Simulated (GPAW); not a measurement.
**Dielectric function and optical constants of Li**

Aim: the dielectric function of Li, and the optical constants that follow from it.

Calculated with GPAW 26.7.0; DFT, PBE, plane-wave PAW (GPAW data sets), scalar-relativistic, RPA, optical limit.

**1. The starting structure**

Symmetry: Im-3m, No. 229, cubic system. The conventional cell has a = 3.509 Å, b = 3.509 Å, c = 3.509 Å, α = 90.00°, β = 90.00°, γ = 90.00°. Li has 8 Li at 3.04 Å nearest.

Structure file:

```
Li
1.0
    -1.75465    1.75465    1.75465
     1.75465   -1.75465    1.75465
     1.75465    1.75465   -1.75465
Li
1
Cartesian
  0.0000 0.0000 0.0000
```

**2. Ground state**

First the ground state: is it a metal or has it a gap?

This step: DFT, PBE, plane-wave PAW (GPAW data sets), scalar-relativistic, ground state (GPAW 26.7.0).

Input file gs.py:

```python
from ase import Atoms
from ase.dft.bandgap import bandgap
from gpaw import GPAW, PW, FermiDirac

atoms = Atoms(['Li'],
              cell=[[-1.754650000000, 1.754650000000, 1.754650000000],
                    [1.754650000000, -1.754650000000, 1.754650000000],
                    [1.754650000000, 1.754650000000, -1.754650000000]],
              scaled_positions=[[0.000000000000, 0.000000000000, 0.000000000000]],
              pbc=[True, True, True])
atoms.calc = GPAW(mode=PW(500), xc='PBE', kpts={'size': (9, 9, 9), 'gamma': True},
                  occupations=FermiDirac(0.05), maxiter=150, txt='gs.txt')
print('energy (eV)', atoms.get_potential_energy())
print('Fermi level (eV)', atoms.calc.get_fermi_level())
print('valence electrons', atoms.calc.get_number_of_electrons())
print('gap (eV)', bandgap(atoms.calc, output=None)[0])
print('direct gap (eV)', bandgap(atoms.calc, direct=True, output=None)[0])
atoms.calc.write('gs.gpw')
```

On the command line:

```bash
$ OMP_NUM_THREADS=1 python gs.py
```

Numbers of over 12 decimals in the logs are rounded to 6 here.

Output:

```text
__  _  _
 | _ |_)|_||  |
 |__||  | ||/\| - 26.7.0

Versions:
  Python: 3.12.14
  ASE:    3.29.0
  Numpy:  2.5.5
  Scipy:  1.18.1
  Libxc:  7.0.0

Input parameters:
  mode=PW(ecut=500.0),
  kpts=MonkhorstPack(size=(9, 9, 9), gamma=True),
  maxiter=150,
  occupations=Occupations(name='fermi-dirac', width=0.05, fixmagmom=False),
  xc=XC(name='PBE')

Diagonalizing LCAO Hamiltonian
Converting LCAO to pw mode

       Li

Atoms  # Å, Bohr magnetons
|   | symbol |        x |        y |        z |    initial magnetic moments |
| 0 |     Li | 0.000000 | 0.000000 | 0.000000 | ( 0.0000,  0.0000,  0.0000) |

Unit cell  # Å
| periodic |         x |         y |         z |  lengths |     angles |
|      yes | -1.754650 |  1.754650 |  1.754650 | 3.039143 | 109.471221 |
|      yes |  1.754650 | -1.754650 |  1.754650 | 3.039143 | 109.471221 |
|      yes |  1.754650 |  1.754650 | -1.754650 | 3.039143 | 109.471221 |

Number of symmetries: 48
Symmetry operations  # r_c * U_cc + t_c -> r_c
|    | kind |            matrix            |
|  0 |  σ   |  1, 1, 1,  0, 0,-1,  0,-1, 0 |
|  1 |  C4  |  1, 1, 1,  0, 0,-1, -1, 0, 0 |
|  2 |  C2  |  1, 1, 1,  0,-1, 0,  0, 0,-1 |
|  3 |  S6  |  1, 1, 1,  0,-1, 0, -1, 0, 0 |
|  4 |  S6  |  1, 1, 1, -1, 0, 0,  0, 0,-1 |
|  5 |  C4  |  1, 1, 1, -1, 0, 0,  0,-1, 0 |
|  6 |  E   |  1, 0, 0,  0, 1, 0,  0, 0, 1 |
|  7 |  σ   |  1, 0, 0,  0, 1, 0, -1,-1,-1 |
|  8 |  σ   |  1, 0, 0,  0, 0, 1,  0, 1, 0 |
|  9 |  C3  |  1, 0, 0,  0, 0, 1, -1,-1,-1 |
| 10 |  C3  |  1, 0, 0, -1,-1,-1,  0, 1, 0 |
| 11 |  σ   |  1, 0, 0, -1,-1,-1,  0, 0, 1 |
| 12 |  σ   |  0, 1, 0,  1, 0, 0,  0, 0, 1 |
| 13 |  C2  |  0, 1, 0,  1, 0, 0, -1,-1,-1 |
| 14 |  C3  |  0, 1, 0,  0, 0, 1,  1, 0, 0 |
| 15 |  S4  |  0, 1, 0,  0, 0, 1, -1,-1,-1 |
| 16 |  S4  |  0, 1, 0, -1,-1,-1,  1, 0, 0 |
| 17 |  C3  |  0, 1, 0, -1,-1,-1,  0, 0, 1 |
| 18 |  C3  |  0, 0, 1,  1, 0, 0,  0, 1, 0 |
| 19 |  S4  |  0, 0, 1,  1, 0, 0, -1,-1,-1 |
| 20 |  σ   |  0, 0, 1,  0, 1, 0,  1, 0, 0 |
| 21 |  C3  |  0, 0, 1,  0, 1, 0, -1,-1,-1 |
| 22 |  C2  |  0, 0, 1, -1,-1,-1,  1, 0, 0 |
| 23 |  S4  |  0, 0, 1, -1,-1,-1,  0, 1, 0 |
| 24 |  C4  |  0, 0,-1,  1, 1, 1,  0,-1, 0 |
| 25 |  σ   |  0, 0,-1,  1, 1, 1, -1, 0, 0 |
| 26 |  S6  |  0, 0,-1,  0,-1, 0,  1, 1, 1 |
| 27 |  C2  |  0, 0,-1,  0,-1, 0, -1, 0, 0 |
| 28 |  C4  |  0, 0,-1, -1, 0, 0,  1, 1, 1 |
| 29 |  S6  |  0, 0,-1, -1, 0, 0,  0,-1, 0 |
| 30 |  S6  |  0,-1, 0,  1, 1, 1,  0, 0,-1 |
| 31 |  C4  |  0,-1, 0,  1, 1, 1, -1, 0, 0 |
| 32 |  C4  |  0,-1, 0,  0, 0,-1,  1, 1, 1 |
| 33 |  S6  |  0,-1, 0,  0, 0,-1, -1, 0, 0 |
| 34 |  σ   |  0,-1, 0, -1, 0, 0,  1, 1, 1 |
| 35 |  C2  |  0,-1, 0, -1, 0, 0,  0, 0,-1 |
| 36 |  C2  | -1, 0, 0,  1, 1, 1,  0, 0,-1 |
| 37 |  S6  | -1, 0, 0,  1, 1, 1,  0,-1, 0 |
| 38 |  S6  | -1, 0, 0,  0, 0,-1,  1, 1, 1 |
| 39 |  C2  | -1, 0, 0,  0, 0,-1,  0,-1, 0 |
| 40 |  C2  | -1, 0, 0,  0,-1, 0,  1, 1, 1 |
| 41 |  i   | -1, 0, 0,  0,-1, 0,  0, 0,-1 |
| 42 |  S4  | -1,-1,-1,  1, 0, 0,  0, 1, 0 |
| 43 |  C3  | -1,-1,-1,  1, 0, 0,  0, 0, 1 |
| 44 |  C3  | -1,-1,-1,  0, 1, 0,  1, 0, 0 |
| 45 |  σ   | -1,-1,-1,  0, 1, 0,  0, 0, 1 |
| 46 |  S4  | -1,-1,-1,  0, 0, 1,  1, 0, 0 |
| 47 |  C2  | -1,-1,-1,  0, 0, 1,  0, 1, 0 |

BZ-sampling:
  Number of BZ points: 729
  Number of IBZ points: 35

  Monkhorst-Pack size: [9, 9, 9]
  Monkhorst-Pack shift: [0, 0, 0]

K-points  # in reciprocal-cell coordinates
|     |                                coordinates |     weight |
|   0 | (  0.00000000,   0.00000000,   0.00000000) | 0.00137174 |
|   1 | (  0.11111111,   0.00000000,   0.00000000) | 0.01646091 |
|   2 | (  0.11111111,   0.11111111,  -0.11111111) | 0.00823045 |
|   3 | (  0.22222222,   0.00000000,  -0.11111111) | 0.03292181 |
|   4 | (  0.22222222,   0.00000000,   0.00000000) | 0.01646091 |
|   5 | (  0.22222222,   0.11111111,  -0.11111111) | 0.03292181 |
|   6 | (  0.22222222,   0.22222222,  -0.22222222) | 0.00823045 |
|   7 | (  0.33333333,  -0.11111111,  -0.11111111) | 0.01097394 |
|   8 | (  0.33333333,   0.00000000,  -0.11111111) | 0.06584362 |
|   9 | (  0.33333333,   0.00000000,   0.00000000) | 0.01646091 |
| ... |                                            |            |
|  34 | (  0.44444444,   0.44444444,   0.44444444) | 0.01097394 |

Plane wave coefficients: 563
Cutoff: 500.0 eV

Spin-components: 1 (collinear spins)
Bands:           4
Projectors:      3
Spin-degeneracy: 2
Datatype:        complex128

Parallelization:
  kpt:    1
  domain: 1
  band:   1

Density:
  Valence electrons: 1.0
  Components: 1
  Grid points: [16 16 16]
  Charge: 0.0  # |e|

Potential:
  Grid points: [16 16 16]

species:
  Li:
    name:    Lithium
    id:
    Z:       3.0
    valence: 1
    core:    2
    charge:  0.0  # [|e|]
    compensation charges:
      type: gauss
      rc: 0.33  # [Å]
      lmax: 2
    cutoffs:
      filter: 1.91  # [Å]
      core: 2.55  # [Å]
    projectors
    | kind |    occ | energy [eV] | rcut [Å] |
    |   2s |  1.000 |      -2.874 |    1.058 |
    |   2p |  0.000 |      -1.090 |    1.058 |
    |    s |        |      24.337 |    1.058 |

    Using partial waves for Li as LCAO basis

Reference energy: -202.787820  # eV

eigensolver:
  PPCG
  Converge bands: occupied
  niter=2

density mixing:
  MSR1-Mixer
  Pratt-step length: 0.05
  Maximum mixing coefficient: 0.75
  Old densities: 10
  SVD Regularization: 0.005
  Good broyden scale: 1.0
  Trust region scale: 1.0
  Backstep threshold: 4.0
  History deletion threshold: 6.0
  Fourier metric: weight=20.0, sigma=0.015

occupation numbers:
  Fermi-Dirac:
    width: 0.0500  # eV

poisson solver:
  ecut: 4000.0  # eV

xc functional:
  name: PBE with 2 nearest neighbor stencil

convergence criteria:
- Maximum [total energy] change in last 3 cyles: 0.0005 eV / valence electron
- Maximum integral of absolute [dens]ity change: 0.0001 electrons / valence electron
- Maximum integral of absolute [eigenst]ate change: 4e-08 eV^2 / valence electron
maximum number of iterations: 150

SCF iterations
|iter     |      energy | eigst |  dens |
|iter:   1||   -1.911291 | -0.21 |       |
|iter:   2||   -1.909950 | -3.06 | -1.29 |
|iter:   3||   -1.900626 | -3.62 | -1.31 |
|iter:   4||   -1.900295 | -3.70 | -1.77 |
|iter:   5||   -1.900304c| -5.32 | -2.57 |
|iter:   6||   -1.900305c| -7.03 | -3.10 |
|iter:   7||   -1.900305c| -8.23c| -4.71c|

Converged in 7 steps
SCF loop duration: 0.706 s (0.101 s/step)
Energy contributions relative to reference atoms: (reference = -202.787820)

Energy contributions:
  Kinetic:           1.538203
  Coulomb:          -1.384781
  Zero:             -0.006940
  External:          0.000000
  Xc:               -2.044226
  Entropy:          -0.005121
  Spinorbit:         0.000000
  ----------------------------
  Free energy:      -1.902866
  Extrapolated:     -1.900305

dipole moment: (-1.009884, -1.009884, -1.009884)  # |e|*Ang

Fermi level: 0.164
Eigenvalues  # (at kpt = [0.000, 0.000, 0.000])
| band index |      eig [eV] | occ [0-2] |
|          0 |        -3.302 |     2.000 |
|          1 |        14.244 |     0.000 |
|          2 |        14.244 |     0.000 |
|          3 |        14.244 |     0.000 |

No gap
No difference between direct/indirect transitions

--- standard output ---
energy (eV) -1.900305
Fermi level (eV) 0.163988
valence electrons 1.0
gap (eV) 0.0
direct gap (eV) 0.0
```

The job ended after 1.8 s (1 thread of Arm Neoverse V2, shared host; peak memory 0.12 GiB).

This step gave:

- energy: -1.900 eV
- Fermi energy: 0.1640 eV
- electrons: 1

There are states at the Fermi level within the smearing, so the occupations stay smeared and the carriers get a Drude term.

**3. Bands for the response**

At the fixed density, many empty bands are solved on the mesh of the response, since the spectrum sums over them.

This step: DFT, PBE, plane-wave PAW (GPAW data sets), scalar-relativistic, bands at fixed density (GPAW 26.7.0).

Input file nscf.py:

```python
from ase.dft.bandgap import bandgap
from gpaw import GPAW, FermiDirac

calc = GPAW('gs.gpw').fixed_density(kpts={'size': (17, 17, 17), 'gamma': True}, nbands=26, convergence={'bands': 20},
                                    occupations=FermiDirac(0.05), txt='nscf.txt')
print('gap (eV)', bandgap(calc, output=None)[0])
print('direct gap (eV)', bandgap(calc, direct=True, output=None)[0])
print('top band over the Fermi level (eV)', min(calc.get_eigenvalues(kpt=k)[19] for k in range(len(calc.get_ibz_k_points()))) - calc.get_fermi_level())
calc.write('full.gpw', mode='all')
```

On the command line:

```bash
$ OMP_NUM_THREADS=1 python nscf.py
```

Output:

```text
Diagonalizing LCAO Hamiltonian
Converting LCAO to pw mode
convergence criteria:
- Maximum integral of absolute [eigenst]ate change: 4e-08 eV^2 / valence electron
maximum number of iterations: 150

SCF iterations
|iter     |      energy | eigst |  dens |
|iter:   1||             | +4.50 |       |
|iter:   2||             | +2.70 |       |
|iter:   3||             | -0.03 |       |
|iter:   4||             | -1.68 |       |
|iter:   5||             | -2.72 |       |
|iter:   6||             | -3.27 |       |
|iter:   7||             | -3.64 |       |
|iter:   8||             | -4.03 |       |
|iter:   9||             | -4.47 |       |
|iter:  10||             | -4.89 |       |
|iter:  11||             | -5.25 |       |
|iter:  12||             | -5.70 |       |
|iter:  13||             | -6.13 |       |
|iter:  14||             | -6.48 |       |
|iter:  15||             | -6.98 |       |
|iter:  16||             | -7.59c|       |
SCF steps: 16
  __  _  _
 | _ |_)|_||  |
 |__||  | ||/\| - 26.7.0

Versions:
  Python: 3.12.14
  ASE:    3.29.0
  Numpy:  2.5.5
  Scipy:  1.18.1
  Libxc:  7.0.0

Input parameters:
  mode=PW(ecut=500.0),
  convergence={'bands': 20},
  gpts=array([16, 16, 16]),
  kpts=MonkhorstPack(size=(17, 17, 17), gamma=True),
  maxiter=150,
  nbands=26,
  occupations=Occupations(name='fermi-dirac', width=0.05, fixmagmom=False),
  parallel={},
  xc=XC(name='PBE')

--- standard output ---
gap (eV) 0.0
direct gap (eV) 0.0
top band over the Fermi level (eV) 44.837281
```

Wall time 32 s (1 thread); peak memory 0.17 GiB.

**4. Dielectric function, RPA**

Local fields let the induced charge screen the field inside the cell, which as a rule lowers ε, most along directions where the density is uneven.

This step: DFT, PBE, plane-wave PAW (GPAW data sets), scalar-relativistic, RPA, optical limit (GPAW 26.7.0).

Input file df.py:

```python
from gpaw.response.df import DielectricFunction

df = DielectricFunction('full.gpw', frequencies={'type': 'nonlinear', 'domega0': 0.03, 'omega2': 8},
                        ecut=50,
                        eta=0.15,
                        nbands=20,
                        rate=0.05,
                        txt='df.txt')
for direction in ['x']:
    df.get_dielectric_function(xc='RPA', direction=direction, filename=f'df_{direction}.csv')
```

On the command line:

```bash
$ OMP_NUM_THREADS=1 python df.py
```

Output:

```text
Using integrator: PointIntegrator
NonLinearFrequencyDescriptor(from 0.000 to 65.392 eV, 498 points)
Nonperiodic BCs:  [False False False]
Using integrator: PointIntegrator
NonLinearFrequencyDescriptor(from 0.000 to 65.392 eV, 498 points)
Nonperiodic BCs:  [False False False]
Using integrator: PointIntegrator

Calculating chi0 body with:
    Ground state adapter containing:
    Number of spins: 1
    Number of kpoints: 4913
    Number of irreducible kpoints: 165
    Number of completely occupied states: 0
    Number of partially occupied states: 1

    Linear response parametrization:
    q_c: [0.0, 0.0, 0.0]
    Number of frequency points: 498
    Planewave cutoff: 50.0
    Number of bands: 20
    Number of planewaves: 19
    Broadening (eta): 0.15

Integrating chi0 body.

Symmetries of q_c:
    Direct symmetries (Uq -> q): 48
    Indirect symmetries (TUq -> q): 0
In total 48 allowed symmetries.

165 groups of equivalent kpoints. 96.641563% reduction.

Integral kind: spectral function

Calculating chi0 optical extensions with:
    Ground state adapter containing:
    Number of spins: 1
    Number of kpoints: 4913
    Number of irreducible kpoints: 165
    Number of completely occupied states: 0
    Number of partially occupied states: 1

    Linear response parametrization:
    Number of frequency points: 498
    Planewave cutoff: 50.0
    Number of bands: 20
    Number of planewaves: 19
    Broadening (eta): 0.15
Integrating chi0 head and wings.

Symmetries of q_c:
    Direct symmetries (Uq -> q): 48
    Indirect symmetries (TUq -> q): 0
In total 48 allowed symmetries.

165 groups of equivalent kpoints. 96.641563% reduction.

Integral kind: spectral function wings

Calculating drude chi0 with:
    Number of frequency points:498
    Plasma frequency decay rate: 0.05 eV

    Ground state adapter containing:
    Number of spins: 1
    Number of kpoints: 4913
    Number of irreducible kpoints: 165
    Number of completely occupied states: 0
    Number of partially occupied states: 1

Symmetries of q_c:
    Direct symmetries (Uq -> q): 48
    Indirect symmetries (TUq -> q): 0
In total 48 allowed symmetries.

165 groups of equivalent kpoints. 96.641563% reduction.

Integral kind: intraband
Plasma frequency:
[[7.13+0.j 0.  +0.j 0.  -0.j]
 [0.  +0.j 7.13+0.j 0.  -0.j]
 [0.  -0.j 0.  -0.j 7.13+0.j]]
```

Elapsed: 3.2 s, on 1 thread; peak memory 0.14 GiB.

Numbers from this step:

```
centre of weight of the strongest loss peak in the window : 7.592 eV
```

Sum at mesh points, not converged in k. Im ε, E ∥ x against photon energy; read off at these points:

| photon energy (eV) | Im ε, E ∥ x |
| --- | --- |
| 0.5 | 40.0 |
| 1.0 | 5.06 |
| 1.5 | 1.51 |
| 2.0 | 0.649 |
| 2.5 | 0.353 |
| 3.0 | 0.273 |
| 3.5 | 0.574 |
| 4.0 | 0.386 |
| 4.5 | 1.25 |
| 5.0 | 0.472 |
| 5.5 | 0.771 |
| 6.0 | 0.268 |
| 6.5 | 0.457 |
| 7.0 | 0.219 |
| 7.5 | 0.312 |
| 8.0 | 0.242 |
| 8.5 | 0.226 |
| 9.0 | 0.217 |
| 9.5 | 0.135 |
| 10.0 | 0.221 |
| 10.5 | 0.0949 |
| 11.0 | 0.164 |
| 11.5 | 0.101 |
| 12.0 | 0.132 |
| 12.5 | 0.124 |
| 13.0 | 0.113 |
| 13.5 | 0.103 |

Values under 1 per cm are given as 1; sum at mesh points, not converged in k. Absorption coefficient, E ∥ x against photon energy:

| photon energy (eV) | absorption coefficient, E ∥ x (1/cm) |
| --- | --- |
| 0.492 | 7.1e5 |
| 1.010 | 7.1e5 |
| 1.486 | 7.0e5 |
| 1.985 | 6.8e5 |
| 2.508 | 6.5e5 |
| 3.018 | 6.1e5 |
| 3.510 | 5.3e5 |
| 3.980 | 5.4e5 |
| 4.516 | 5.9e5 |
| 4.981 | 5.1e5 |
| 5.515 | 5.5e5 |
| 6.021 | 4.1e5 |
| 6.494 | 4.2e5 |
| 6.985 | 3.2e5 |
| 7.496 | 2.7e5 |
| 8.026 | 2.3e5 |
| 8.516 | 1.8e5 |
| 9.023 | 1.9e5 |
| 9.483 | 1.1e5 |
| 10.026 | 1.7e5 |
| 10.519 | 74610 |
| 11.029 | 1.3e5 |
| 11.479 | 85853 |
| 12.023 | 1.1e5 |
| 12.504 | 1.1e5 |
| 13.000 | 93672 |
| 13.512 | 89703 |

The loss function −Im 1/ε at q → 0, E ∥ x has structure finer than the step of the table below, so its rows give means over 0.5 eV, whole bins alone (the curve runs from 0.305 to 14.0 eV). Peaks (eV: height): 7.15: 4.42, 7.91: 3.68.

Sum at mesh points, not converged in k. Loss function −Im 1/ε at q → 0, E ∥ x against energy loss; means over each step:

energy loss (eV), loss function −Im 1/ε at q → 0, E ∥ x and a bar:
```
      1.0       0.00 
      1.5       0.00 
      2.0       0.01 
      2.5       0.01 
      3.0       0.02 
      3.5       0.10 #
      4.0       0.19 ##
      4.5       0.37 ###
      5.0       0.48 ####
      5.5       0.63 #####
      6.0       1.04 #########
      6.5       1.59 ##############
      7.0       3.21 ############################
      7.5       3.20 ############################
      8.0       3.49 ##############################
      8.5       2.28 ####################
      9.0       2.00 #################
      9.5       1.00 #########
     10.0       1.05 #########
     10.5       0.60 #####
     11.0       0.58 #####
     11.5       0.44 ####
     12.0       0.36 ###
     12.5       0.36 ###
     13.0       0.27 ##
     13.5       0.25 ##
```

Sum at mesh points, not converged in k. Table of Im ε, E ∥ x by photon energy; read off at these points:

| photon energy (eV) | without local fields | with local fields |
| --- | --- | --- |
| 0.5 | 40.0 | 40.0 |
| 1.0 | 5.07 | 5.06 |
| 1.5 | 1.51 | 1.51 |
| 2.0 | 0.649 | 0.649 |
| 2.5 | 0.354 | 0.353 |
| 3.0 | 0.276 | 0.273 |
| 3.5 | 0.589 | 0.574 |
| 4.0 | 0.397 | 0.386 |
| 4.5 | 1.28 | 1.25 |
| 5.0 | 0.489 | 0.472 |
| 5.5 | 0.791 | 0.771 |
| 6.0 | 0.280 | 0.268 |
| 6.5 | 0.477 | 0.457 |
| 7.0 | 0.230 | 0.219 |
| 7.5 | 0.333 | 0.312 |
| 8.0 | 0.254 | 0.242 |
| 8.5 | 0.244 | 0.226 |
| 9.0 | 0.222 | 0.217 |
| 9.5 | 0.144 | 0.135 |
| 10.0 | 0.231 | 0.221 |
| 10.5 | 0.0981 | 0.0949 |
| 11.0 | 0.172 | 0.164 |
| 11.5 | 0.0990 | 0.101 |
| 12.0 | 0.140 | 0.132 |
| 12.5 | 0.113 | 0.124 |
| 13.0 | 0.112 | 0.113 |
| 13.5 | 0.0918 | 0.103 |

Sum at mesh points, not converged in k. The reflectivity at normal incidence, E ∥ x by photon energy; read off at these points:

| photon energy (eV) | reflectivity at normal incidence, E ∥ x (%) |
| --- | --- |
| 0.500 | 97.2 |
| 0.750 | 97.2 |
| 1.000 | 97.2 |
| 1.250 | 97.1 |
| 1.500 | 97.1 |
| 1.750 | 97.0 |
| 2.000 | 96.9 |
| 2.250 | 96.7 |
| 2.500 | 96.5 |
| 2.750 | 96.0 |
| 3.000 | 94.7 |
| 3.250 | 92.3 |
| 3.500 | 79.4 |
| 3.750 | 75.5 |
| 3.936 | 81.8 |
| 4.000 | 80.4 |
| 4.250 | 54.5 |
| 4.500 | 48.5 |
| 4.750 | 69.7 |
| 4.793 | 70.0 |
| 5.000 | 62.2 |
| 5.250 | 43.6 |
| 5.500 | 46.0 |
| 5.750 | 63.8 |
| 5.867 | 66.5 |
| 6.000 | 59.4 |
| 6.250 | 41.3 |
| 6.500 | 35.9 |
| 6.750 | 48.8 |
| 6.820 | 49.7 |
| 7.000 | 43.2 |
| 7.250 | 25.3 |
| 7.500 | 20.1 |
| 7.750 | 22.4 |
| 8.000 | 20.1 |
| 8.250 | 16.9 |
| 8.500 | 10.5 |
| 8.750 | 10.7 |
| 9.000 | 11.6 |
| 9.250 | 8.88 |
| 9.500 | 6.28 |
| 9.750 | 4.66 |
| 10.000 | 5.29 |
| 10.250 | 6.46 |
| 10.500 | 4.21 |
| 10.750 | 2.94 |
| 11.000 | 3.02 |
| 11.250 | 3.58 |
| 11.500 | 3.14 |
| 11.750 | 2.13 |
| 12.000 | 1.96 |
| 12.250 | 2.06 |
| 12.500 | 2.41 |
| 12.750 | 1.78 |
| 13.000 | 1.49 |
| 13.250 | 1.63 |
| 13.500 | 1.64 |
| 13.750 | 1.45 |

Optical constants at common wavelengths, from n + ik = √ε:

| wavelength (nm) | n | k | R (%) | 1/α |
| --- | --- | --- | --- | --- |
| 1550 | 0.56 | 8.801 | 97.2 | 14 nm |
| 1064 | 0.27 | 5.992 | 97.1 | 14 nm |
| 800 | 0.15 | 4.440 | 97.1 | 14 nm |
| 633 | 0.10 | 3.435 | 96.9 | 15 nm |
| 450 | 0.06 | 2.268 | 95.9 | 16 nm |
| 405 | 0.07 | 1.947 | 94.3 | 17 nm |
| 248 | 0.24 | 0.992 | 62.2 | 20 nm |

A polished face would reflect 97 % of daylight and look near white (CIE x = 0.313, y = 0.330 under D65).

**5. Summary of results**

```yaml
centre_of_weight_of_the_strongest_loss_peak_in_the_window_first_axis: 7.59 eV
```

What this shows: At this level (PBE, RPA) Li is a metal. The mesh is too coarse to trust the carriers' weight, the reflectivity or the colour to better than tens of per cent. A polished face would reflect 97 % of daylight and look near white (CIE x = 0.313, y = 0.330 under D65). The carriers' damping of 0.05 eV is typed, not computed; it shapes the response at the lowest energies. GPAW's carrier term has the form −ωp²/(ω + i·rate)², which damps like twice the rate and fails at low energy, so the curves leave the lowest energies out. The sum runs over mesh points 0.15 Å⁻¹ apart with no interpolation, so peaks are partly noise of the mesh, and the Drude plasma energy, a sum over the Fermi surface, isn't converged.

[Machine, clock and banner lines and Python warnings are left out of the logs.]

[Logs are printed without paths, hosts, clocks, repeated set-up lines and the standing remarks that a program may print on its own settings, such as how far it seeks lower states.]

[Hosts, paths, dates, database ids (printed as entryN), source tags and the programs' standing remarks are cut or masked in the printed files.]
